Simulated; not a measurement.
**From PBEsol to G0W0: WSe2 (layers cut from the bulk crystal)**

Wanted: the gap of WSe2 (layers cut from the bulk crystal) with a many-body correction, and the time that it takes.

Main program and level: unnamed code; PBEsol, then G0W0 on it, plane waves, PAW.

**1. Set-up**

The cell holds 6 atoms: 4 Se and 2 W. Its edges and angles: a = 3.290 Å, b = 3.290 Å, c = 46.900 Å, α = 90.0°, β = 90.0°, γ = 120.0°. It derives from WSe2. Regions: layer 1, 3 atoms (2 Se and 1 W); layer 2, 3 atoms (2 Se and 1 W). Vacuum lies along c.

The start is a generated structure, not a measured one. In the band run's own cell and settings the largest force is 0.10 eV/Å. Spin-orbit coupling is left out unless a step names it. The Coulomb interaction is cut off across the vacuum.

The logs state that the PAW files were generated under PBE.

**2. Relaxation**

The structure is relaxed first.

This step: DFT, PBEsol-D3(BJ), plane waves, PAW; PAW set soft_1.

Contents of input.yaml:

```yaml
crystal:
  lattice:
    - [3.29, 0.0, 0.0]
    - [-1.645, 2.8492235785, 0.0]
    - [0.0, 0.0, 46.9]
  atoms:
    - { symbol: Se, position: [0.33333333, 0.66666667, 0.3951891265] }
    - { symbol: W, position: [0.66666667, 0.33333333, 0.4308635402] }
    - { symbol: Se, position: [0.33333333, 0.66666667, 0.4665379538] }
    - { symbol: Se, position: [0.66666667, 0.33333333, 0.5334620462] }
    - { symbol: W, position: [0.33333333, 0.66666667, 0.5691364598] }
    - { symbol: Se, position: [0.66666667, 0.33333333, 0.6048108735] }
  periodic: [true, true, false]
kpoints:
  mp_grid: { grid: [9, 9, 1] }
hamiltonian:
  xc: pbesol
  dispersion: d3bj
  pseudopotentials: { kind: paw, paw: { folder: soft_1 }, xc_functional: pbe }
scf:
  occupations: { method: fermi_dirac, width: 0.02 }
relax:
  f_tol: 0.01
  max_steps: 100
  cell: {}
```

On the command line:

```console
$ dft run input.yaml --threads 2 --pin off --max-ram 92160MiB --backend cuda --events-out ev --progress --plain --runs-dir out --devices 1 --max-vram 13GiB
```

Numbers of over 12 decimals in the logs are rounded to 6 here.

What it wrote:

```text
GPUs: using 1 of 1 available (devices: 1).
Engine: dft, x86_64-unknown-linux-gnu
Pseudopotentials: kind: paw
Pseudopotential: Se, paw, valence charge 16, recommended cutoff 420 eV (normal), soft_1/Se.paw
Pseudopotential: W, paw, valence charge 14, recommended cutoff 420 eV (normal), soft_1/W.paw
Functional definition: PBEsol
  exchange = pbesol_x
  correlation = pbesol_c
device memory: the entry about to start is reckoned to put 3.5 GiB on a device that reports 63.2 GiB free (of which the cap on the GPU budget leaves the run 13.0 GiB)
GPU FFT provider: cuFFT
GPU libraries: cuBLAS 13.8.2, cuFFT 12.4.0, cuSOLVER 12.3.4
Crystal: 6 atoms, lattice volume = 439.638 Å³
Basis set: ecut = 420 eV, 8773 PW (Γ), exchange–correlation on 48×48×640 points (8 copies of the dense FFT grid, shifted against one another)
Bands: 56, of which v1, the nominal top of the filled ones, is band 46 counted from 1 (45 counted from 0)
Symmetry: 12 space group operations
Space group: P-3m1 (ITA 164), of the structure as read, at distance tolerance 7.6e-5 Å
k-points: 12 of 81
Non-local potential: Se, projectors of the file, l = 0: 2, l = 1: 2, l = 2: 3, l = 3: 1
Non-local potential: W, projectors of the file, l = 0: 3, l = 1: 2, l = 2: 2, l = 3: 1
PAW form: soft (Blöchl's): semilocal exchange-correlation on the pseudo side does not see the compensation charge
PAW frozen core: Se, regenerated for the run's functional, and the local potential with it (the file was generated under x = pbe(κ = 0.804, μ = 0.219515), c = pbe(β = 0.066725))
PAW frozen core: W, regenerated for the run's functional, and the local potential with it (the file was generated under x = pbe(κ = 0.804, μ = 0.219515), c = pbe(β = 0.066725))
PAW one-centre angular grid: Se, 590 points (default); XC on 64 Gauss nodes
PAW one-centre angular grid: W, 590 points (default); XC on 64 Gauss nodes
Initial density: superposition of atomic densities (neutral atoms: chi_scale 0, normalization atom)
Initial wavefunctions: pseudopotential atomic-orbital guess
GPU buffer pool allocated for 184320 grid points (all kernels)
GPU transforms: local potential and band sums: pruned to the plane-wave sphere, on 24×24×320
Functional: x = pbesol(κ = 0.804, μ = 0.123457), c = pbesol(β = 0.046)
iter 1 solved again at ethr=2.44e-3 eV; its pass at ethr=3.10e-3 eV (dr2=2.25e0 eV) is discarded
SCF iter   1: F=—  HF=-42218.357911 eV  |F-HF|=—  |Δ(HF+E_count)|=         —  Δρ=1.79e-2  dr2=2.20e0  ethr=2.44e-3  ⟨swp⟩=1.9  Hψ=4905  notcnv=0
preconditioner: auto → Resta (q_TF=auto, 2.102 Å⁻¹)  ε∞=2.4  [insulator: Δε(μ)=1.310 eV  Ē_g=9.084 eV  σ=0.020 eV  W_gap=1.00  n_scr=30 (ndim 8)  ℏωp=10.6 eV  f_vac=0.711  D(μ)=0.00/eV (n_scr^D=0)  ε∞_Penn≈2.4  vacuum switching on, ρ_ref=6.0e-3 e/Å³]
SCF iter   2: F=—  HF=-42217.791866 eV  |F-HF|=—  |Δ(HF+E_count)|=   5.66e-1  Δρ=9.40e-3  dr2=3.40e-1  ethr=2.39e-3  ⟨swp⟩=3.8  Hψ=1576  notcnv=0  defer=10
SCF iter   3: F=—  HF=-42217.759554 eV  |F-HF|=—  |Δ(HF+E_count)|=   3.23e-2  Δρ=5.24e-3  dr2=4.78e-1  ethr=3.70e-4  ⟨swp⟩=4.2  Hψ=1443  notcnv=0  defer=26
SCF iter   4: F=—  HF=-42217.694288 eV  |F-HF|=—  |Δ(HF+E_count)|=   6.53e-2  Δρ=1.66e-3  dr2=2.10e-2  ethr=3.70e-4  ⟨swp⟩=3.0  Hψ=983  notcnv=0  defer=36
SCF iter   5: F=—  HF=-42217.696937 eV  |F-HF|=—  |Δ(HF+E_count)|=   2.65e-3  Δρ=9.12e-4  dr2=3.11e-2  ethr=2.29e-5  ⟨swp⟩=4.0  Hψ=1243  notcnv=0  defer=36
SCF iter   6: F=—  HF=-42217.694426 eV  |F-HF|=—  |Δ(HF+E_count)|=   2.51e-3  Δρ=2.60e-4  dr2=2.99e-4  ethr=2.29e-5  ⟨swp⟩=2.9  Hψ=857  notcnv=0  defer=36
SCF iter   7: F=—  HF=-42217.694506 eV  |F-HF|=—  |Δ(HF+E_count)|=   8.00e-5  Δρ=1.27e-4  dr2=1.26e-4  ethr=3.25e-7  ⟨swp⟩=3.2  Hψ=1421  notcnv=0  defer=36
SCF iter   8: F=—  HF=-42217.694562 eV  |F-HF|=—  |Δ(HF+E_count)|=   5.54e-5  Δρ=3.44e-5  dr2=8.61e-6  ethr=1.37e-7  ⟨swp⟩=3.0  Hψ=1281  notcnv=0  defer=36
SCF iter   9: F=—  HF=-42217.694971 eV  |F-HF|=—  |Δ(HF+E_count)|=   4.09e-4  Δρ=1.34e-5  dr2=1.23e-6  ethr=9.36e-9  ⟨swp⟩=3.0  Hψ=1367  notcnv=0  defer=36
SCF iter  10: F=—  HF=-42217.694971 eV  |F-HF|=—  |Δ(HF+E_count)|=   1.50e-8  Δρ=3.30e-6  dr2=1.31e-7  ethr=1.34e-9  ⟨swp⟩=3.9  Hψ=1705  notcnv=0  defer=36
SCF iter  11: F=-42217.694971 eV  HF=-42217.694971 eV  |F-HF|=6.77e-9  |Δ(HF+E_count)|=   5.50e-8  Δρ=4.60e-7  dr2=1.60e-9  ethr=1.09e-10  ⟨swp⟩=6.8  Hψ=2761  notcnv=0
SCF 1 converged in 11 iterations: F = -42217.694971 eV  dr2 = 1.60e-9
  greatest PAW one-centre occupation: 1.000 electrons in one spin orbital (limit 2), on the Se atom at site 3 (counted from 0), in its partial waves of l = 2
relax step   1: F+E_penalty+E_count = -42217.69497107 eV  Δ(F+E_penalty+E_count) = +0.000e0 eV  max|allowed force component| = 2.250e-1 eV/Å  Δτ_max = 0.0000 Å  P = -5.999 N/m  Ω = 439.638 Å³  fix = [c, alpha, beta]  reactions: c -0.000 N/m  (11 SCF iters, dr2 threshold 1.00e-7 eV, accepted)
[...]
relax step   2: F+E_penalty+E_count = -42217.74430962 eV  Δ(F+E_penalty+E_count) = -4.934e-2 eV  max|allowed force component| = 1.626e-1 eV/Å  Δτ_max = 0.1909 Å  P = +4.205 N/m  Ω = 413.964 Å³  energy of the carried Pulay correction = +1.681e-3 eV  fix = [c, alpha, beta]  reactions: c +0.000 N/m  (8 SCF iters, dr2 threshold 6.00e-7 eV, accepted)
[...]
relax step   3: F+E_penalty+E_count = -42217.78009735 eV  Δ(F+E_penalty+E_count) = -3.579e-2 eV  max|allowed force component| = 1.807e-2 eV/Å  Δτ_max = 0.0709 Å  P = -0.366 N/m  Ω = 425.932 Å³  energy of the carried Pulay correction = +8.849e-4 eV  fix = [c, alpha, beta]  reactions: c -0.000 N/m  (8 SCF iters, dr2 threshold 6.00e-7 eV, accepted)
[...]
relax step   4: F+E_penalty+E_count = -42217.78088847 eV  Δ(F+E_penalty+E_count) = -7.911e-4 eV  max|allowed force component| = 3.843e-2 eV/Å  Δτ_max = 0.0353 Å  P = -0.373 N/m  Ω = 425.953 Å³  energy of the carried Pulay correction = +8.836e-4 eV  fix = [c, alpha, beta]  reactions: c -0.000 N/m  (9 SCF iters, dr2 threshold 8.50e-8 eV, accepted)
[...]
relax step   5: F+E_penalty+E_count = -42217.78137972 eV  Δ(F+E_penalty+E_count) = -4.913e-4 eV  max|allowed force component| = 4.262e-3 eV/Å  Δτ_max = 0.0100 Å  P = +0.002 N/m  Ω = 425.229 Å³  energy of the carried Pulay correction = +9.311e-4 eV  fix = [c, alpha, beta]  reactions: c +0.000 N/m  (7 SCF iters, dr2 threshold 9.23e-8 eV, accepted)
[...]
relax step   6: F+E_penalty+E_count = -42217.78044470 eV  Δ(F+E_penalty+E_count) = +9.350e-4 eV  max|allowed force component| = 4.501e-3 eV/Å  Δτ_max = 0.0000 Å  P = +0.000 N/m  Ω = 425.229 Å³  fix = [c, alpha, beta]  reactions: c +0.000 N/m  stress off target by 3.66e-4 N/m on what of the cell is left free  SCF on the basis re-selected at this cell (its energy is not comparable with the rows above)  (9 SCF iters)
basis re-selected at this cell: Δ(F+E_penalty+E_count) = +9.350e-4 eV, ΔP = -0.001 N/m vs the last step (what re-selecting the basis moved, of the pressure what is left beyond the Pulay correction that the steps carried, after the strain that the cell walked since its last selection, with what the two solves' SCF thresholds leave and, on support functions, any second-order correction that the steps lacked; it is no m [...]
SCF converged after 9 iterations
Free energy (F): -42217.780445 eV
Harris-Foulkes:  -42217.780445 eV  (|F-HF|=5.24e-10)
Internal energy: -42217.780445 eV  (E = F + TS)
E sigma→0 (E₀):  -42217.780445 eV
Fermi energy:    -4.269682 eV
--- Per-component energies (eV) ---
  E_band       = -3319.049037
  E_kinetic    = 1294.256302
  E_local      = -667206.049169  (includes V_loc(G=0)·N_el)
  E_nonlocal   = -1455.891592
  E_hartree    = 332980.745725
  E_xc         = -873.555367
  E_vxc        = -828.189266  (∫ρ·V_xc dr)
  E_paw        = -25247.277303  (= ΣΔE_a)
  E_vpaw       = -1084.665090  (= ΣTr[D̂ρ^β])
  E_aug_tail   = -0.001163  (compensation charges beyond the density's cutoff)
  E_ewald      = 318287.794876
  E_disp       = -2.280278  (pairwise vdW)
  E_core_change = 4.477523  (= ΣΔE_core)
  E_smearing   = -0.000000  (= −TS)
  E_closure    = -0.000000  (closes the sum)
  Σ components = -42217.780445   (vs F -42217.780445, Δ=0.00e0)
--- Forces (eV/Å), atoms counted from 1 ---
  atom   1  Se    -0.00000000     0.00000000    -0.00450098
  atom   2  W      0.00000000    -0.00000000    -0.00175683
  atom   3  Se    -0.00000000     0.00000000     0.00333165
  atom   4  Se     0.00000000    -0.00000000    -0.00333165
  atom   5  W     -0.00000000     0.00000000     0.00175683
  atom   6  Se     0.00000000    -0.00000000     0.00450098
  max |Σ_I F_I| component: 9.25e-18 eV/Å
--- 2D stress c σ (N/m, compression-positive) ---
        0.000366       0.000000      -0.000000
        0.000000       0.000366      -0.000000
       -0.000000      -0.000000       0.000000
  P = ½ c Tr σ = 0.0004 N/m
--- Band table (eV; the first three rows and the last of 12) ---
  k-point 0: bands = [... 42 lower, -6.1897, -6.1897, -5.8277, -4.8577, -2.0401, -2.0401, -1.9526 (-1.9526°), -1.9526 (-1.9526°), ... 6 higher]
  k-point 1: bands = [... 42 lower, -6.3374, -6.1361, -5.8119, -5.1469, -2.5341, -2.4173, -2.3334, -2.2120, ... 6 higher]
  k-point 2: bands = [... 42 lower, -6.6860, -6.4791, -6.0567, -5.9469, -3.3081, -2.8609, -2.6204, -2.3984, ... 6 higher]
  k-point 11: bands = [... 42 lower, -7.4980, -7.4980, -5.2464, -5.0314, -3.2781, -3.2781, -2.8393, -1.9802, ... 6 higher]
  ° read free of the cell's end (the report's vacuum.weakly_bound_levels)
--- Relaxed structure (5 steps of the walk, 5 accepted, 1 SCFs on fresh bases) ---
  F+E_penalty+E_count = -42217.78044470 eV   max|allowed force component| = 4.501e-3 eV/Å   (the final SCF, on the basis selected at the relaxed cell)
  cell:  # Å, volume = 425.2286 Å³
    - [3.235635, 0, 0]
    - [-1.617817, 2.802142, 0]
    - [0, 0, 46.9]
  atoms:
    - { symbol: Se, position: [0.333333, 0.666667, 0.397957] }
    - { symbol: W, position: [0.666667, 0.333333, 0.433789] }
    - { symbol: Se, position: [0.333333, 0.666667, 0.469635] }
    - { symbol: Se, position: [0.666667, 0.333333, 0.530365] }
    - { symbol: W, position: [0.333333, 0.666667, 0.566211] }
    - { symbol: Se, position: [0.666667, 0.333333, 0.602043] }
```

Wall time 19 s (1 × NVIDIA H100 80GB HBM3 (shared by 6 runs) with 2 threads of AMD EPYC 7R13 (Zen 3), shared host); peak memory 1 GiB.

The steps of the relaxation:

```tsv
step	energy less that of the first step (eV)	largest force component (eV/Å)	volume (Å³)
1	0.0000	0.2250	439.64
2	-0.0493	0.1626	413.96
3	-0.0851	0.0181	425.93
4	-0.0859	0.0384	425.95
5	-0.0864	0.0043	425.23
6*	-0.0855	0.0045	425.23
```

Relaxation steps marked * repeat the geometry before them on a plane-wave basis chosen anew for their cell, so energy and pressure can jump there.

Forces are held to the 12 operations that the run works with; a distortion that breaks them can't arise in this run.

```tsv
cell as run	before	after	change
a (Å)	3.290	3.236	-1.7 %
b (Å)	3.290	3.236	-1.7 %
```

The atoms that moved most (Å, along periodic axes as changes of fractional coordinates times the final cell, across vacuum about the mean position):

```tsv
atom	dx	dy	dz	length
Se3	0.000	0.000	0.145	0.145
Se4	0.000	0.000	-0.145	0.145
W2	0.000	0.000	0.137	0.137
W5	0.000	0.000	-0.137	0.137
Se6	0.000	0.000	-0.130	0.130
Se1	0.000	0.000	0.130	0.130
```

The relaxed structure:

```xyz
6
Lattice="3.2356 0.0000 0.0000 -1.6178 2.8021 0.0000 0.0000 0.0000 46.9000" Properties=species:S:1:pos:R:3
Se    0.0000    1.8681   18.6642
W     1.6178    0.9340   20.3447
Se    0.0000    1.8681   22.0259
Se    1.6178    0.9340   24.8741
W     0.0000    1.8681   26.5553
Se    1.6178    0.9340   28.2358
```

The program's warnings for this run: band table not solved further.

**3. The PBEsol band structure**

Levels along a band path and on the mesh show where this functional puts the band edges.

This step: DFT, PBEsol, plane waves, PAW; PAW set soft_1.

The cell differs from the one that the last finished run ended in (c 46.900 → 42.300 Å).

Contents of input.yaml:

```yaml
crystal:
  lattice:
    - [3.2356349144, 0.0, 0.0]
    - [-1.6178174572, 2.8021420333, 0.0]
    - [0.0, 0.0, 42.3]
  atoms:
    - { symbol: Se, position: [0.3333333333, 0.6666666667, 0.3868597119] }
    - { symbol: W, position: [0.6666666667, 0.3333333333, 0.4265890927] }
    - { symbol: Se, position: [0.3333333333, 0.6666666667, 0.4663329842] }
    - { symbol: Se, position: [0.6666666667, 0.3333333333, 0.5336670158] }
    - { symbol: W, position: [0.3333333333, 0.6666666667, 0.5734109073] }
    - { symbol: Se, position: [0.6666666667, 0.3333333333, 0.6131402881] }
  periodic: [true, true, false]
kpoints:
  mp_grid: { grid: [6, 6, 1] }
  band_path:
    path:
      - [0, 0, 0]
      - [0.5, 0, 0]
      - [0.3333333333333, 0.3333333333333, 0]
      - [0, 0, 0]
    npoints: 10
hamiltonian:
  xc: pbesol
  pseudopotentials: { kind: paw, paw: { folder: soft_1 }, xc_functional: pbe }
scf:
  occupations: { method: fermi_dirac, width: 0.02 }
  n_extra_bands: 6
output:
  eigenvalues: true
  forces: true
  stress: true
  write_density: true
  write_potential: true
  elf: true
  volumetric_format: npy
```

What it wrote:

```text
[...]
GPUs: using 1 of 1 available (devices: 1).
[...]
GPU FFT provider: cuFFT
GPU libraries: cuBLAS 13.8.2, cuFFT 12.4.0, cuSOLVER 12.3.4
Crystal: 6 atoms, lattice volume = 383.522 Å³
Basis set: ecut = 420 eV, 7641 PW (Γ), exchange–correlation on 48×48×576 points (8 copies of the dense FFT grid, shifted against one another)
Bands: 52, of which v1, the nominal top of the filled ones, is band 46 counted from 1 (45 counted from 0)
Symmetry: 12 space group operations
[...]
k-points: 7 of 36
[...]
GPU buffer pool allocated for 165888 grid points (all kernels)
[...]
SCF iter  10: F=-42215.496753 eV  HF=-42215.496753 eV  |F-HF|=2.99e-8  |Δ(HF+E_count)|=   1.89e-7  Δρ=2.55e-6  dr2=7.62e-8  ethr=1.09e-10  ⟨swp⟩=23.0  Hψ=4349  notcnv=0
SCF 1 converged in 10 iterations: F = -42215.496753 eV  dr2 = 7.62e-8
[...]
NSCF: frozen V_eff on 31 k-points
WARN: The input density's exchange-correlation potential varies sharply where the density is thin. Do not read a vacuum level from v_tot or v_xc, or from such a field of the output density. On a cell that repeats whose density bears no net charge and no dipole along the vacuum's axis use v_es (v_loc + v_h of the components); under efield.dipole_correction with no amplitude use v_es + v_field, which holds any external [...]
SCF converged after 10 iterations
Free energy (F): -42215.496753 eV
[...]
Internal energy: -42215.496753 eV  (E = F + TS)
E sigma→0 (E₀):  -42215.496753 eV
Fermi energy:    -4.312453 eV
[...]
--- Forces (eV/Å), atoms counted from 1 ---
  atom   1  Se     0.00000000     0.00000000    -0.09523706
  atom   2  W      0.00000000    -0.00000000    -0.09939931
  atom   3  Se    -0.00000000     0.00000000    -0.03545886
  atom   4  Se    -0.00000000    -0.00000000     0.03545886
  atom   5  W      0.00000000     0.00000000     0.09939931
  atom   6  Se    -0.00000000    -0.00000000     0.09523706
  max |Σ_I F_I| component: 1.50e-17 eV/Å
--- 2D stress c σ (N/m, compression-positive) ---
        4.130194       0.000000       0.000000
        0.000000       4.130194       0.000000
        0.000000       0.000000       0.000000
  P = ½ c Tr σ = 4.1302 N/m
--- Band table (eV; the first three rows and the last of 7) ---
  k-point 0: bands = [... 42 lower, -6.1883, -6.1883, -5.8266, -4.8569, -2.0388, -2.0388, -1.9512, -1.9512, ... 2 higher]
  k-point 1: bands = [... 42 lower, -6.5678, -6.2474, -5.8749, -5.5273, -3.0231, -2.7233, -2.4652, -2.4154, ... 2 higher]
  k-point 2: bands = [... 42 lower, -6.5323, -6.3368, -6.2626, -6.1231, -3.1172, -2.7351, -2.6855, -2.5799, ... 2 higher]
  k-point 6: bands = [... 42 lower, -7.4969, -7.4969, -5.2435, -5.0285, -3.2764, -3.2764, -2.8378, -1.9787, ... 2 higher]
```

Elapsed: 6.6 s, on 1 × NVIDIA H100 80GB HBM3 (shared by 6 runs) with 2 threads; peak memory 1.1 GiB.

This step gave:

```yaml
filled_bands: 46
gap: 1.125 eV
valence_top_at: Γ
conduction_bottom_at: k = (0.167, 0.167, 0.000)
least_direct_gap: 1.752 eV
cell_height: 42.3 Å
thickness_between_outer_atoms: 9.572 Å
ionisation_potential_top_face: 4.857 eV
electron_affinity_top_face: 3.732 eV
```

Over mesh and path the gap is 1.125 eV, from k = Γ to k = (0.167, 0.167, 0.000). The least direct gap found is 1.752 eV, at k = (0.333, 0.333, 0.000). The program's warnings for this run: xc potential rough in thin density.

Electronic bands along the path, in eV, zero at the top of the highest nominally filled band:

```tsv
point	band 43	band 44	band 45	band 46	band 47	band 48	band 49	band 50
Γ	-1.33	-1.33	-0.97	0.00	2.82	2.82	2.91	2.91
halfway	-1.75	-1.68	-1.35	-1.24	1.51	2.00	2.17	2.39
M	-1.39	-1.28	-1.15	-0.93	2.41	2.44	2.52	2.83
halfway	-2.69	-2.35	-0.76	-0.53	2.09	2.19	2.63	2.99
K	-2.64	-2.64	-0.39	-0.17	1.58	1.58	2.02	2.88
halfway	-1.59	-1.55	-1.09	-1.03	1.12	1.70	2.25	2.32
Γ	-1.33	-1.33	-0.97	0.00	2.82	2.82	2.91	2.91
```

Valence density in the ca plane at fractional y = 0.333, with atoms of W and Se within 0.2 Å of it. It is the smooth field of the valence electrons, not physical close to the nuclei.

Values in e/Å³, 5 rows by 16 columns, each cell a mean:
```
 0  0  0  0  0  0  0  0  2  2  0  0  0  3  1  0
 0  0  0  0  0  0  0  0  4  4  0  0  1 22  1  0
 0  0  0  0  0  0  0  0  2  2  0  0  0  3  1  0
 0  0  0  0  0  0  0  0  0  0  0  0  0  0  0  1
 0  0  0  0  0  0  0  0  0  0  0  0  0  0  0  1
```
Columns run along c (16.0 Å, from fractional 0.22 to 0.60 of the cell), rows up along a (3.2 Å). Atoms in or near the plane, at fractional coordinates: W at (0.43, 0.67), Se at (0.53, 0.67).

Electrostatic potential energy in the ca plane at fractional y = 0.333, with atoms of W and Se within 0.2 Å of it. With pseudopotentials it is smooth inside the atoms' cores, unlike the true potential.

Values in eV, 5 rows by 16 columns, each cell a mean:
```
  0   0   0   0   0   0  -2  -6 -30 -29  -6  -2  -8 -19 -12  -8
  0   0   0   0   0   0  -1  -6 -40 -40  -5  -1 -12  -4 -15  -7
  0   0   0   0   0   0  -2  -6 -31 -30  -6  -2  -8 -19 -12  -8
  0   0   0   0   0   0  -5 -12  -8  -8 -12  -5  -2  -6 -11 -16
  0   0   0   0   0   0  -5 -12  -7  -7 -12  -5  -2  -5 -11 -17
```
Columns run along c (16.0 Å, from fractional 0.22 to 0.60 of the cell; values clipped at the 3rd and 97th percentile), rows up along a (3.2 Å). Atoms in or near the plane, at fractional coordinates: W at (0.43, 0.67), Se at (0.53, 0.67).

[end of part 1 of 2]

[Paths, hosts, dates, memory and timing lines, banners, echoed tables and standing remarks are left out of the program output.]

[Logs are printed without paths, hosts, clocks, repeated set-up lines and the standing remarks that a program may print on its own settings, such as how far it seeks lower states.]

[Runs of the session that timed out or met a known fault of the program may be left out.]

[Cells called generated may have been cut or substituted from an entry of the Crystallography Open Database or the Materials Project.]

[Hosts, paths, dates, database ids (printed as entryN), source tags and the programs' standing remarks are cut or masked in the printed files.]
